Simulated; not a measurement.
**Formation energy and levels of the substitutional impurity C_Mg in MgO (Fm-3m)**

Charge states of C_Mg in MgO (Fm-3m), set against the band edges. Model: a cell of 54 host atoms with 1 Mg taken out and 1 C put in.

Method: place-levels on r2SCAN runs: charge-transition levels and formation energies with image-charge correction and potential alignment at the atomic sites; PAW set soft_1.

Experimental background.

“Electronic structure of alkaline earth and post-transition metal oxides” (2009, arxiv:0908.1581) quotes from earlier work for MgO, rocksalt (bulk crystal): band gap (literature experimental gap) 7.83 eV [Literature value based on experiment; other listed experimental values range from 7.7 to …].

Report form: the programs' logs are mostly left out.

### 1. The starting structure

The cell holds 54 atoms: 26 Mg, 27 O and 1 C. Its edges and angles: a = 8.925 Å, b = 8.925 Å, c = 8.925 Å, α = 60.0°, β = 60.0°, γ = 60.0°. It derives from MgO (space group Fm-3m). Nearest the centre at fractional (0.667, 0.667, 0.333): C51 at 0.00 Å, O28 at 2.10 Å, O44 at 2.10 Å, O32 at 2.10 Å, O34 at 2.10 Å, O46 at 2.10 Å, O50 at 2.10 Å, Mg9 at 2.98 Å.

As a file:

```xyz
54
Lattice="0.0000 6.3112 6.3112 6.3112 0.0000 6.3112 6.3112 6.3112 0.0000" Properties=species:S:1:pos:R:3 pbc="T T T"
Mg    0.0000    0.0000    0.0000
O     2.1037    2.1037    2.1037
Mg    2.1037    2.1037    0.0000
O     4.2075    4.2075    2.1037
Mg    4.2075    4.2075    0.0000
O     6.3112    6.3112    2.1037
Mg    2.1037    0.0000    2.1037
O     4.2075    2.1037    4.2075
Mg    4.2075    2.1037    2.1037
O     6.3112    4.2075    4.2075
Mg    6.3112    4.2075    2.1037
O     8.4150    6.3112    4.2075
Mg    4.2075    0.0000    4.2075
O     6.3112    2.1037    6.3112
Mg    6.3112    2.1037    4.2075
O     8.4150    4.2075    6.3112
Mg    8.4150    4.2075    4.2075
O    10.5187    6.3112    6.3112
Mg    0.0000    2.1037    2.1037
O     2.1037    4.2075    4.2075
Mg    2.1037    4.2075    2.1037
O     4.2075    6.3112    4.2075
Mg    4.2075    6.3112    2.1037
O     6.3112    8.4150    4.2075
Mg    2.1037    2.1037    4.2075
O     4.2075    4.2075    6.3112
Mg    4.2075    4.2075    4.2075
O     6.3112    6.3112    6.3112
Mg    6.3112    6.3112    4.2075
O     8.4150    8.4150    6.3112
Mg    4.2075    2.1037    6.3112
O     6.3112    4.2075    8.4150
Mg    6.3112    4.2075    6.3112
O     8.4150    6.3112    8.4150
Mg    8.4150    6.3112    6.3112
O    10.5187    8.4150    8.4150
Mg    0.0000    4.2075    4.2075
O     2.1037    6.3112    6.3112
Mg    2.1037    6.3112    4.2075
O     4.2075    8.4150    6.3112
Mg    4.2075    8.4150    4.2075
O     6.3112   10.5187    6.3112
Mg    2.1037    4.2075    6.3112
O     4.2075    6.3112    8.4150
Mg    4.2075    6.3112    6.3112
O     6.3112    8.4150    8.4150
Mg    6.3112    8.4150    6.3112
O     8.4150   10.5187    8.4150
Mg    4.2075    4.2075    8.4150
O     6.3112    6.3112   10.5187
C     6.3112    6.3112    8.4150
O     8.4150    8.4150   10.5187
Mg    8.4150    8.4150    8.4150
O    10.5187   10.5187   10.5187
```

Known beforehand: the electronic dielectric constant, 3.24, and the static one, 10.37, from a response run on this crystal (DFPT, PBEsol) at that run's own cell.

The cell's shortest repeat is 8.9 Å.

### 2. Charge states

Levels follow from differences of total energies between charge states, each relaxed by itself.

Each atom starts 0.05 Å or so off its site in a random direction: a symmetric start keeps its symmetry, and would miss off-centre moves and Jahn–Teller distortions. Forces are taken at one point at (¼, ¼, ¼). The cell holds 1 electron more than the neutral one, with a uniform background that keeps it neutral on the whole. The electron count is odd, so at least one spin is unpaired; this run locks the moment at 1 μB.

The sampling was tested on the host first: at the k-points planned (1x1x1 shifted 0.25 0.25 0.25) its energy lies 0.020 eV an atom from the dense-mesh value, under the bound of 0.02 eV set for this test; that bounds the host's error, not the defect's.

One of the inputs; charge, spin and start change from state to state.

qm1_M1.relax/input.yaml reads:

```yaml
crystal:
  lattice:
    - [0.0, 2.10374764, 2.10374764]
    - [2.10374764, 0.0, 2.10374764]
    - [2.10374764, 2.10374764, 0.0]
  atoms:
    - { symbol: Mg, position: [0.0, 0.0, 0.0] }
    - { symbol: O, position: [0.5, 0.5, 0.5] }
  supercell: [3, 3, 3]
  defects: [{ substitution: { at: 50, symbol: C } }]
total_charge: -1
basis:
  ecutwfc: 500
  xc_grid: 2
hamiltonian:
  xc: r2scan
  pseudopotentials: { kind: paw, paw: { folder: soft_1 } }
kpoints:
  mp_grid: { grid: [1, 1, 1], shift: [0.25, 0.25, 0.25] }
magnetization:
  spin_polarized: true
  initial_magnetization: 1
  spin_locking: { lock_magnetization: hard }
scf:
  occupations: { method: fixed }
  max_iter: 80
output:
  forces: true
  charged_corrections: { epsilon: 3.24, static_epsilon: 10.37 }
relax:
  f_tol: 0.02
  max_steps: 80
  random_displacement: { amplitude: 0.05, seed: 2438 }
checkpoint:
  write: "../qm1_M1.relax.run"
  compress: false
  write_wavefunctions: true
  write_every: 100000
```

Run with:

```sh
$ dft run input.yaml --threads 4 --pin off --max-ram 7536MiB --backend cpu --events-out ev --progress --plain --runs-dir out
```

The relaxed structure is kept and the sampling changed to a 2×2×2 shifted mesh.

The run of this state that the levels use, under r2SCAN:

qm1_M1.point/input.yaml reads:

```yaml
crystal:
  checkpoint: "../qm1_M1.relax.run"
  host: checkpoint
total_charge: -1
basis:
  ecutwfc: 500
  xc_grid: 2
hamiltonian:
  xc: r2scan
  pseudopotentials: { kind: paw, paw: { folder: soft_1 } }
kpoints:
  mp_grid: { grid: [2, 2, 2], shift: [0.5, 0.5, 0.5] }
magnetization:
  spin_polarized: true
  initial_magnetization: 1
  spin_locking: { lock_magnetization: hard }
scf:
  occupations: { method: fermi_dirac, width: 0.01 }
  max_iter: 80
output:
  forces: true
  eigenvalues: true
  charged_corrections:
    epsilon: 3.24
    static_epsilon: 10.37
    defect_position: [0.666667, 0.666667, 0.333333]
  eigenstates: { localisation: true }
  populations: true
  efg: {}
checkpoint:
  read: "../qm1_M1.relax.run"
  write: "../qm1_M1.point.run"
  compress: false
  write_wavefunctions: false
  write_every: 100000
```

Relaxations under r2SCAN at one point at (¼, ¼, ¼); times on 4 threads of Arm Neoverse V1, shared host:

```
charge  moment (μB)  occupations    outcome  steps  largest displacement against the far atoms (Å)     time
    −1            1        fixed  converged     28                                            0.99   11 min
     0            0        fixed  converged     17                                            0.49  3.2 min
    +1            1        fixed  converged      9                                            0.73  4.1 min
    +2            0        fixed  converged     12                                            0.96  3.1 min
```

Single points under r2SCAN at a 2×2×2 shifted mesh; times on 4 threads of Arm Neoverse V1, shared host:

```
charge  moment (μB)  occupations    outcome     time
    −1            1  fermi-dirac  converged  3.3 min
     0            0  fermi-dirac  converged     69 s
    +1            1  fermi-dirac  converged  2.3 min
    +2            0  fermi-dirac  converged     64 s
```

Distances (Å) from C51 to the nearest atoms after relaxation with r2SCAN:

```
charge  moment (μB)      1.       2.      3.       4.       5.       6.
    −1            1  O 1.30  Mg 2.32  O 2.42   O 2.44   O 2.47  Mg 2.51
     0            0  O 1.24   O 2.26  O 2.27   O 2.30   O 2.30   O 2.73
    +1            1  O 1.41   O 1.41  O 1.41  Mg 2.55  Mg 2.55  Mg 2.55
    +2            0  O 1.29   O 1.29  O 1.29  Mg 2.47  Mg 2.47  Mg 2.48
```

### 3. place-levels, r2SCAN

A charged cell interacts with its images and the background, and its potential has another zero than the host's. place-levels removes the first by a point-charge model, screened by the static dielectric constant since the ions have relaxed around the charge, and the second by comparing potentials at atoms far from the defect.

The host is a run of the defect-free crystal in the same cutoffs, grids and k-points, so that basis and sampling errors cancel in part in the differences. The host is run in a cell of 2 atoms on a matching mesh. Its band edges are searched through the zone by a band path, so the gap is smaller than, or equal to, that on the mesh. Chemical potentials are energies per atom of Mg (hcp) and C (diamond), run with the same functional and cutoff. Carbon is taken as diamond, which semilocal functionals can put about 0.1 eV an atom over graphite.

levels.point.yaml reads:

```yaml
host:
  run: host.point.run
states: [qm1_M1.point.run, q0.point.run, qp1_M1.point.run, qp2.point.run]
geometry_from:
  qm1_M1.point.run: qm1_M1.relax.run
  q0.point.run: q0.relax.run
  qp1_M1.point.run: qp1_M1.relax.run
  qp2.point.run: qp2.relax.run
chemical_potentials:
  Mg:
    energy: -1926.407918
    dataset: "<sha256 of the dataset>"
  C:
    energy: -251.553391
    dataset: "<sha256 of the dataset>"
epsilon: 3.24
static_epsilon: 10.37
vertical:
  - { from: qm1_M1.point.run, to: qm1_M1.point_neutral.run }
  - { from: qp1_M1.point.run, to: qp1_M1.point_neutral.run }
  - { from: qp2.point.run, to: qp2.point_neutral.run }
```

Run with:

```sh
$ dft place-levels levels.point.yaml -- --threads 4 --pin off --max-ram 7536MiB
```

The job ended after 0.49 s (4 threads of Arm Neoverse V1, shared host).

Levels between the charges placed, in eV above the valence top:

```
        gap (eV)  (+2/+1)  (+1/0)  (0/−1)
r2SCAN      5.68     2.19    2.98    4.17
```

Corrections by state:

```
charge  moment (μB)  image terms and alignment (eV)  band filling (eV)  ε used  over the lowest of its charge, as the program ranks them, band filling apart (eV)
    +2          0.0                           0.641                  -   10.37                                                                              0.000
    +1          1.0                           0.066                  -   10.37                                                                              0.000
     0          0.0                           0.000                  -       -                                                                              0.000
    −1          1.0                           0.408                  -   10.37                                                                              0.000
```

The charged structures listed were also run neutral, and place-levels reads from each pair, by the potential or the spins, how wide the charge is by which they differ; that can be the carrier of either run.

```
charge  rms radius (Å)  spread where it is widest against the cell (Å)  wide from (Å)  reading
    +2             2.3                                            1.40           1.26     wide
    +1             1.7                                            0.97           1.26   narrow
    −1             1.5                                            0.92           1.26   narrow
```

The neutral runs of these pairs need not share the spin of the lowest neutral state, and very wide values only mean spread over the cell.

From the program's caveats on the states, each cut to its opening words:

- charge +2: it parts from the run at its places by a charge that spreads by about 1.4 Å along one vector (1.3 Å or more is wide), by its potential at epsilon 3.24, taken [...]
- charge +2, +1 (1 μB), 0, −1 (1 μB): its alignment with the host at atomic sites is doubtful: the cell is too small to show whether the defect's potential has decayed: take a larger one
- charge +2: the far atoms show a dipole or second moment of the defect's charge, for which the correction takes or leaves out 0.486 eV: further moments aren't read, and [...]
- charge +1 (1 μB): the far atoms show a dipole or second moment of the defect's charge, for which the correction takes or leaves out 0.545 eV: further moments aren't read, and [...]
- charge +1 (1 μB), −1 (1 μB): flagged: stability check not made
- charge 0: the far atoms show a dipole or second moment of the defect's charge, for which the correction takes or leaves out 0.175 eV: further moments aren't read, and [...]

Chemical potentials of the elements' reference phases, run alike. Formation energies (elemental references), with the Fermi level at the valence top and at the conduction bottom (gap 5.68 eV):

```
charge  at valence top (eV)  at conduction bottom (eV)  correction included (eV)
    +2                 4.49                      15.84                      0.64
    +1                 6.68                      12.36                      0.07
     0                 9.66                       9.66                      0.00
    −1                13.83                       8.15                      0.41
```

(Fermi level (eV), lowest formation energy (eV)): (0.00, 4.49), (0.52, 5.52), (1.03, 6.55), (1.55, 7.58), (2.06, 8.61), (2.58, 9.26), (3.10, 9.66), (3.61, 9.66), (4.13, 9.66), (4.65, 9.18), (5.16, 8.67), (5.68, 8.15)

### 4. Effect of the sampling

The relaxations' own energies give the levels at their sampling, for comparison.

levels.relax_mesh.yaml reads:

```yaml
host:
  run: host.relax.run
states: [qm1_M1.relax.run, q0.relax.run, qp1_M1.relax.run, qp2.relax.run]
chemical_potentials:
  Mg:
    energy: -1926.407918
    dataset: "<sha256 of the dataset>"
  C:
    energy: -251.553391
    dataset: "<sha256 of the dataset>"
```

Run with:

```sh
$ dft place-levels levels.relax_mesh.yaml -- --threads 4 --pin off --max-ram 7536MiB
```

It took 0.15 s on 4 threads.

Levels between neighbouring charges, in eV above the valence top:

```
                        gap (eV)  (+2/+1)  (+1/0)  (0/−1)
one point at (¼, ¼, ¼)      5.66     2.23    2.95    4.12
  a 2×2×2 shifted mesh      5.68     2.19    2.98    4.17
```

Going from one point at (¼, ¼, ¼) to a 2×2×2 shifted mesh moves the levels that carry no band-filling term by up to 0.05 eV and formation energies against the elements by up to 0.14 eV.

### 5. What came out

```yaml
gap_of_the_host: 5.68 eV (r2SCAN)
level_plus_2_plus_1: 2.19 eV above the valence top
level_plus_1_over_0: 2.98 eV above the valence top
level_0_minus_1: 4.17 eV above the valence top
lowest_of_the_charges_placed_just_above_the_valence_top_0p02_ev: +2
lowest_of_the_charges_placed_just_below_the_conduction_bottom_0p02_ev: −1
lowest_formation_energy_at_mid_gap_of_the_charges_run_elemental_references: 9.52 eV
```

What this shows: Of the charges placed (−1, 0, +1 and +2), the lowest changes at 2.19 eV (+2/+1), 2.98 eV (+1/0) and 4.17 eV (0/−1) above the valence top, in a gap of 5.68 eV. Charges above +2 and below −1 were not placed, so these runs say nothing of levels that involve them. States placed: +2 at 0 μB; +1 at 1 μB; 0 at 0 μB; −1 at 1 μB. Other spin states or structures, where not listed, weren't placed. At charge −1 and +2 the atom put in ends up to 1.0 Å from its starting place, so the name tells the start alone and the levels can join different sites. C is taken at its element; compounds, which aren't counted here, bound the chemical potentials and would shift these formation energies. Going from one point at (¼, ¼, ¼) to a 2×2×2 shifted mesh moves the levels that carry no band-filling term by up to 0.05 eV and formation energies against the elements by up to 0.14 eV. The program doubts the alignment of potentials for at least one state, a sign that the cell is small. Limits: the images are only 8.9 Å apart; r2SCAN makes the gap too small and tends to spread out bound carriers; where a gas molecule sets a chemical potential or the host's formation energy, its binding is uncorrected; force components of up to 0.19 eV/Å remain in a run at the final settings.

Calculation against experiment:

```
                             quantity  measured           r2SCAN
band gap (least gap of the host) (eV)      7.83  5.68 (-2.15 eV)
```

Measured values from arxiv:0908.1581 (2009).

**Verdict.** The band gap is off by -2.15 eV: a clear miss. Local and semilocal functionals usually give gaps below the measured ones. Zero-point and thermal motion shift the measured gap.

[Logs are printed without paths, hosts, clocks, repeated set-up lines and the standing remarks that a program may print on its own settings, such as how far it seeks lower states.]

[Hosts, paths, dates, database ids (printed as entryN), source tags and the programs' standing remarks are cut or masked in the printed files.]

[Where a table of states has a column of steps, it counts the stored structures, which are thinned; the runs took as many ionic steps or more.]

[A defect's name tells the site on which it was built; relaxed atoms can leave that site.]

[For some hosts the program warned that the k-mesh of the response run may be too coarse for force constants and the static dielectric constant; such warnings are not shown here.]
